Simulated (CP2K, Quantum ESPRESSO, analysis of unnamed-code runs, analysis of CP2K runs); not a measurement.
# Levels of H_i (on a bond, by Cl) in AgCl (Fm-3m), rung by rung (CP2K), part 3 of 3

Question: at which Fermi levels does H_i (on a bond, by Cl) in AgCl (Fm-3m) change its charge, and how much of the answer depends on the basis and the functional? The model is a cell of 64 host atoms with 1 H put in.

CP2K 2026.2; CP2K Gaussian and plane waves DFT, PBEsol, SR-DZVP basis, GTH potentials; charged supercells in a uniform background, point-charge correction with alignment at far sites; energies and band edges count from a defect-free reference that was run again at each level.

So far. Step 3 (Relaxing each charge state): Against the host's sites the lattice moves most at charge 0 (0.98 Å); the smallest move among the states is 0.37 Å. Step 4 (Corrections and levels): So at this level: (+1/0) at 0.49 eV (0.57 without the correction) and (0/−1) at 0.82 eV (0.77 without the correction), in a gap of 0.65 eV. (0/−1) lies outside the gap, so the charge beyond is not the lowest at any Fermi level in the gap, within the error of the correction.

### 5. CP2K, HSE06, UZH-DZVP, ADMM, Γ

Level of this step: CP2K Gaussian and plane waves DFT, HSE06, UZH-DZVP basis, GTH potentials, ADMM dz; single point of a defect supercell at fixed charge in a uniform background (CP2K).

PBEsol makes the gap too small and spreads bound carriers. HSE06 mixes in exact exchange, which the auxiliary density matrix method (ADMM) makes affordable here, with the basis and potentials made for hybrids (UZH-DZVP); a short PBE run supplies the starting orbitals and screens the integrals. The structures are kept, so only the electrons respond.

defect.inp

```
&GLOBAL
  PROJECT defect
  RUN_TYPE ENERGY
  PRINT_LEVEL LOW
&END GLOBAL
&FORCE_EVAL
  METHOD QS
  &DFT
    BASIS_SET_FILE_NAME BASIS_MOLOPT_UZH
    BASIS_SET_FILE_NAME BASIS_ADMM_UZH
    POTENTIAL_FILE_NAME POTENTIAL_UZH
    CHARGE 1
    &AUXILIARY_DENSITY_MATRIX_METHOD
      ADMM_TYPE ADMM2
      EXCH_CORRECTION_FUNC PBEX
    &END AUXILIARY_DENSITY_MATRIX_METHOD
    WFN_RESTART_FILE_NAME start-RESTART.wfn
    &MGRID
      CUTOFF 500
      REL_CUTOFF 45
      NGRIDS 5
    &END MGRID
    &QS
      METHOD GPW
      MIN_PAIR_LIST_RADIUS -1
      EPS_DEFAULT 1.0E-10
    &END QS
    &SCF
      SCF_GUESS RESTART
      EPS_SCF 1.0E-6
      MAX_SCF 16
      &OT ON
        MINIMIZER DIIS
        PRECONDITIONER FULL_SINGLE_INVERSE
        ENERGY_GAP 0.001
      &END OT
      &OUTER_SCF ON
        EPS_SCF 1.0E-6
        MAX_SCF 12
      &END OUTER_SCF
    &END SCF
    &XC
      &XC_FUNCTIONAL
        &HYB_GGA_XC_HSE06
        &END HYB_GGA_XC_HSE06
      &END XC_FUNCTIONAL
      &HF
        FRACTION 0.25
        &SCREENING
          EPS_SCHWARZ 1.0E-6
          SCREEN_ON_INITIAL_P T
        &END SCREENING
        &MEMORY
          MAX_MEMORY 1265
        &END MEMORY
        &INTERACTION_POTENTIAL
          POTENTIAL_TYPE SHORTRANGE
          OMEGA 0.11
        &END INTERACTION_POTENTIAL
      &END HF
    &END XC
    &PRINT
      &MULLIKEN ON
        &EACH
          QS_SCF 0
          GEO_OPT 0
          CELL_OPT 0
          MD 0
        &END EACH
        ADD_LAST NUMERIC
      &END MULLIKEN
      &MO_CUBES ON
        NHOMO 8
        NLUMO 5
        WRITE_CUBE F
        &EACH
          QS_SCF 0
          GEO_OPT 0
          CELL_OPT 0
          MD 0
        &END EACH
        ADD_LAST NUMERIC
      &END MO_CUBES
      &E_DENSITY_CUBE ON
        STRIDE 2 2 2
        &EACH
          QS_SCF 0
          GEO_OPT 0
          CELL_OPT 0
          MD 0
        &END EACH
        ADD_LAST NUMERIC
      &END E_DENSITY_CUBE
      &V_HARTREE_CUBE ON
        STRIDE 2 2 2
        &EACH
          QS_SCF 0
          GEO_OPT 0
          CELL_OPT 0
          MD 0
        &END EACH
        ADD_LAST NUMERIC
      &END V_HARTREE_CUBE
    &END PRINT
  &END DFT
  &SUBSYS
    &CELL
      A 11.0906520000 0.0000000000 0.0000000000
      B 0.0000000000 11.0906520000 0.0000000000
      C 0.0000000000 0.0000000000 11.0906520000
      PERIODIC XYZ
    &END CELL
    &COORD
      Ag  -0.0395430000 0.0138770000 -0.0636840000
      Ag  0.0610950000 2.7467940000 2.8121880000
[... 21 atom lines left out ...]
      Cl  2.8053370000 8.1347990000 2.8709340000
[... 3 atom lines left out ...]
      Ag  2.9114500000 8.7080670000 5.6340090000
[... 1 atom line left out ...]
      Cl  0.2388660000 8.2797810000 5.5847910000
      Cl  2.7664560000 5.4539940000 5.5744060000
[... 30 atom lines left out ...]
      Cl  5.4524940000 8.2149710000 5.5376000000
[... 2 atom lines left out ...]
      H   2.8377360000 6.8496060000 5.6095470000
    &END COORD
    &KIND Ag
      BASIS_SET DZVP-MOLOPT-PBE0-GTH-q11
      POTENTIAL GTH-PBE0-q11
      BASIS_SET AUX_FIT admm-dz-q11
    &END KIND
    &KIND Cl
      BASIS_SET DZVP-MOLOPT-PBE0-GTH-q7
      POTENTIAL GTH-PBE0-q7
      BASIS_SET AUX_FIT admm-dz-q7
    &END KIND
    &KIND H
      BASIS_SET DZVP-MOLOPT-PBE0-GTH-q1
      POTENTIAL GTH-PBE0-q1
      BASIS_SET AUX_FIT admm-dz-q1
    &END KIND
    &PRINT
      &ATOMIC_COORDINATES ON
      &END ATOMIC_COORDINATES
      &CELL ON
      &END CELL
    &END PRINT
  &END SUBSYS
  &PRINT
    &FORCES ON
    &END FORCES
  &END PRINT
&END FORCE_EVAL
```

start.inp

```
&GLOBAL
  PROJECT start
  RUN_TYPE ENERGY
  PRINT_LEVEL LOW
&END GLOBAL
&FORCE_EVAL
  METHOD QS
  &DFT
    BASIS_SET_FILE_NAME BASIS_MOLOPT_UZH
    BASIS_SET_FILE_NAME BASIS_ADMM_UZH
    POTENTIAL_FILE_NAME POTENTIAL_UZH
    CHARGE 1
    &MGRID
      CUTOFF 500
      REL_CUTOFF 45
      NGRIDS 5
    &END MGRID
    &QS
      METHOD GPW
      EPS_DEFAULT 1.0E-10
    &END QS
    &SCF
      SCF_GUESS ATOMIC
      EPS_SCF 1.0E-4
      MAX_SCF 16
      &OT ON
        MINIMIZER DIIS
        PRECONDITIONER FULL_ALL
        ENERGY_GAP 0.001
      &END OT
      &OUTER_SCF ON
        EPS_SCF 1.0E-4
        MAX_SCF 12
      &END OUTER_SCF
    &END SCF
    &XC
      &XC_FUNCTIONAL PBE
      &END XC_FUNCTIONAL
    &END XC
    &PRINT
      &MULLIKEN ON
        &EACH
          QS_SCF 0
          GEO_OPT 0
          CELL_OPT 0
          MD 0
        &END EACH
        ADD_LAST NUMERIC
      &END MULLIKEN
      &MO_CUBES ON
        NHOMO 8
        NLUMO 5
        WRITE_CUBE F
        &EACH
          QS_SCF 0
          GEO_OPT 0
          CELL_OPT 0
          MD 0
        &END EACH
        ADD_LAST NUMERIC
      &END MO_CUBES
    &END PRINT
  &END DFT
  &SUBSYS
    &CELL
      A 11.0906520000 0.0000000000 0.0000000000
      B 0.0000000000 11.0906520000 0.0000000000
      C 0.0000000000 0.0000000000 11.0906520000
      PERIODIC XYZ
    &END CELL
    &COORD
      Ag  -0.0395430000 0.0138770000 -0.0636840000
      Ag  0.0610950000 2.7467940000 2.8121880000
[... 21 atom lines left out ...]
      Cl  2.8053370000 8.1347990000 2.8709340000
[... 3 atom lines left out ...]
      Ag  2.9114500000 8.7080670000 5.6340090000
[... 1 atom line left out ...]
      Cl  0.2388660000 8.2797810000 5.5847910000
      Cl  2.7664560000 5.4539940000 5.5744060000
[... 30 atom lines left out ...]
      Cl  5.4524940000 8.2149710000 5.5376000000
[... 2 atom lines left out ...]
      H   2.8377360000 6.8496060000 5.6095470000
    &END COORD
    &KIND Ag
      BASIS_SET DZVP-MOLOPT-PBE0-GTH-q11
      POTENTIAL GTH-PBE0-q11
    &END KIND
    &KIND Cl
      BASIS_SET DZVP-MOLOPT-PBE0-GTH-q7
      POTENTIAL GTH-PBE0-q7
    &END KIND
    &KIND H
      BASIS_SET DZVP-MOLOPT-PBE0-GTH-q1
      POTENTIAL GTH-PBE0-q1
    &END KIND
    &PRINT
      &ATOMIC_COORDINATES ON
      &END ATOMIC_COORDINATES
      &CELL ON
      &END CELL
    &END PRINT
  &END SUBSYS
  &PRINT
    &FORCES ON
    &END FORCES
  &END PRINT
&END FORCE_EVAL
```

On the command line:

```sh
> OMP_NUM_THREADS=1 cp2k.psmp -i start.inp -o start.out
> OMP_NUM_THREADS=1 cp2k.psmp -i defect.inp -o defect.out
```

Numbers of over 12 decimals in the logs are rounded to 6 here.

Output:

```text
CP2K| version string:                                       CP2K version 2026.2
 CP2K| Input file name                                                defect.inp

[...]
GLOBAL| Basis set file name                                    BASIS_MOLOPT_UZH
 GLOBAL| Potential file name                                       POTENTIAL_UZH
[...]
GLOBAL| Project name                                                     defect
 GLOBAL| Run type                                                         ENERGY
[...]
GLOBAL| Total number of message passing processes                             1
 GLOBAL| Number of threads for this process                                    1
[...]
CELL| Volume [angstrom^3]:                                          1364.178608
 CELL| Vector a [angstrom]:      11.091     0.000     0.000   |a| =    11.090652
 CELL| Vector b [angstrom]:       0.000    11.091     0.000   |b| =    11.090652
 CELL| Vector c [angstrom]:       0.000     0.000    11.091   |c| =    11.090652
 CELL| Angle (b,c), alpha [degree]:                                    90.000000
 CELL| Angle (a,c), beta  [degree]:                                    90.000000
 CELL| Angle (a,b), gamma [degree]:                                    90.000000
 CELL| Numerically orthorhombic:                                             YES
 CELL| Periodicity                                                           XYZ

[...]
TOTAL NUMBERS AND MAXIMUM NUMBERS

  Total number of            - Atomic kinds:                                   3
                             - Atoms:                                         65
                             - Shell sets:                                    65
[...]
Hartree-Fock Exchange energy:                               -47.422035

  Total energy:                                             -1683.110185

  outer SCF iter =    1 RMS gradient =   0.71E-06 energy =      -1683.1101852499
  outer SCF loop converged in   1 iterations or   11 steps

 The electron density is written in Cube    file format to the file:

 defect-ELECTRON_DENSITY-1_0.cube

 !-----------------------------------------------------------------------------!
                     Mulliken Population Analysis

 #  Atom  Element  Kind  Atomic population                           Net charge
       1     Ag       1         10.524918                              0.475082
       2     Ag       1         10.495440                              0.504560
       3     Ag       1         10.508149                              0.491851
[...]
64     Cl       2          7.466853                             -0.466853
      65     H        3          0.869101                              0.130899
 # Total charge                            576.000000                  1.000000

 !-----------------------------------------------------------------------------!

  Eigenvalues of the occupied subspace spin            1
 ---------------------------------------------
      -0.57184761     -0.50784889     -0.50295601     -0.49891266
      -0.49723583     -0.49668213     -0.49580509     -0.49561146
      -0.49462113     -0.49437697     -0.49210938     -0.49165658
[...]
0.09823424      0.09841355      0.09858548      0.09922086
 Fermi Energy [eV] :    2.699937

  Using OT eigensolver for additional unoccupied orbitals spin            1
  Lowest Eigenvalues of the unoccupied subspace spin            1
 -----------------------------------------------------
 OT| Eigensolver reached convergence in 73 iterations
       0.17849362      0.22179161      0.24564426      0.24835705
       0.26187121

 HOMO - LUMO gap [eV] :    2.157122

 ENERGY| Total FORCE_EVAL ( QS ) energy [hartree]          -1683.110185
```

By state, in eV; the first energy still holds the atoms taken out or put in:

```
charge  moment (μB)  energy over the host, electrons at the valence top  point-charge term  potential shift at far sites  its spread  correction
    −1            0                                             -11.695              0.146                         0.099       0.058       0.047
     0            1                                             -13.211              0.000                             -           -       0.000
    +1            0                                             -15.521              0.146                        -0.041       0.086       0.105
```

Against the first level the gap goes from 0.65 to 2.21 eV, and the level that moves most, (+1/0), from 0.49 to 2.20 eV; counted from the conduction bottom it moves by 0.15 eV, so it follows the conduction band more closely, by this count alone (no common zero is set between the two levels of method). Charge 0 is not the lowest at any Fermi level, so the levels next to it are not crossed: the charge changes at (+1/−1), 1.88 eV. At charge 0, 17 % of the majority spin lies within 4 Å of the centre, against 16 % for an even spread, which points to a carrier spread as in a band; the levels next to it are then no levels of a bound state.

### 6. Side by side

Gap and levels in eV, each above its own valence top:

```
               level of method   gap  (+1/0)  (0/−1)           runs
      CP2K, PBEsol, SR-DZVP, Γ  0.65    0.49    0.82    relaxations
CP2K, HSE06, UZH-DZVP, ADMM, Γ  2.21    2.20    1.56  single points
```

Values below zero or above the gap of their row lie outside the gap.

Formation energies in eV with the Fermi level at the valence top and the elements as references, each run at its own level:

```
               level of method    +1     0    −1
      CP2K, PBEsol, SR-DZVP, Γ  0.26  0.75  1.56
CP2K, HSE06, UZH-DZVP, ADMM, Γ  0.47  2.67  4.23
```

### 7. Summary of results

```json
{"gap of the host (CP2K, PBEsol)": "0.65 eV", "gap with HSE06": "2.21 eV", "level (plus 1/0), CP2K, PBEsol, SR-DZVP, Γ": "0.49 eV above the valence top, near a band edge before or after the correction", "level (plus 1/minus 1), CP2K, HSE06, UZH-DZVP, ADMM, Γ": "1.88 eV above the valence top"}
```

**Reading.** At the level trusted most (CP2K, HSE06, UZH-DZVP, ADMM, Γ) the charge changes at 1.88 eV (+1/−1) above the valence top, in a gap of 2.21 eV. HSE06, with its own basis and potentials, opens the gap by 1.56 eV, and the levels move by 0.74 to 1.71 eV against the valence top (levels between neighbouring charges, crossed or not); a relaxation under the hybrid, not done here, would move them further. (+1/0) reaches a band edge before or after the correction; the carrier may then sit in a band, where the point-charge correction doesn't apply and the value depends on how these k-points fill the band, which is not corrected here. CP2K warns that the screened exchange reaches further than half the cell and that total energies may suffer; neither this nor the small auxiliary basis was tested against a larger cell or plane waves, so the hybrid's gap and levels are rough. Only the charges −1, 0 and +1 were placed; others may be stable too. Keep in mind: sampling at the zone centre alone can move energies of charged and open-shell states by tenths of an eV or more in cells of this size; where a gas molecule sets a chemical potential or the host's formation energy, its binding is uncorrected; spin–orbit coupling, which can matter with heavy atoms, is left out.

[Logs are printed without paths, hosts, clocks, repeated set-up lines and the standing remarks that a program may print on its own settings, such as how far it seeks lower states.]

[Hosts, paths, dates, database ids (printed as entryN), source tags and the programs' standing remarks are cut or masked in the printed files.]

[For some hosts the program warned that the k-mesh of the response run may be too coarse for force constants and the static dielectric constant; such warnings are not shown here.]

[Charge tables in the logs are Mulliken or Hirshfeld populations, whose sizes and signs can differ; where basis functions stand at a vacancy, SIESTA counts their charge against the missing atom's valence.]

[In relaxation paths of CP2K, step 0 can be the structure after the first move, since the trajectory file begins there, and the last row can be the final structure solved once more.]

[This study's Quantum ESPRESSO runs used version 7.5.]
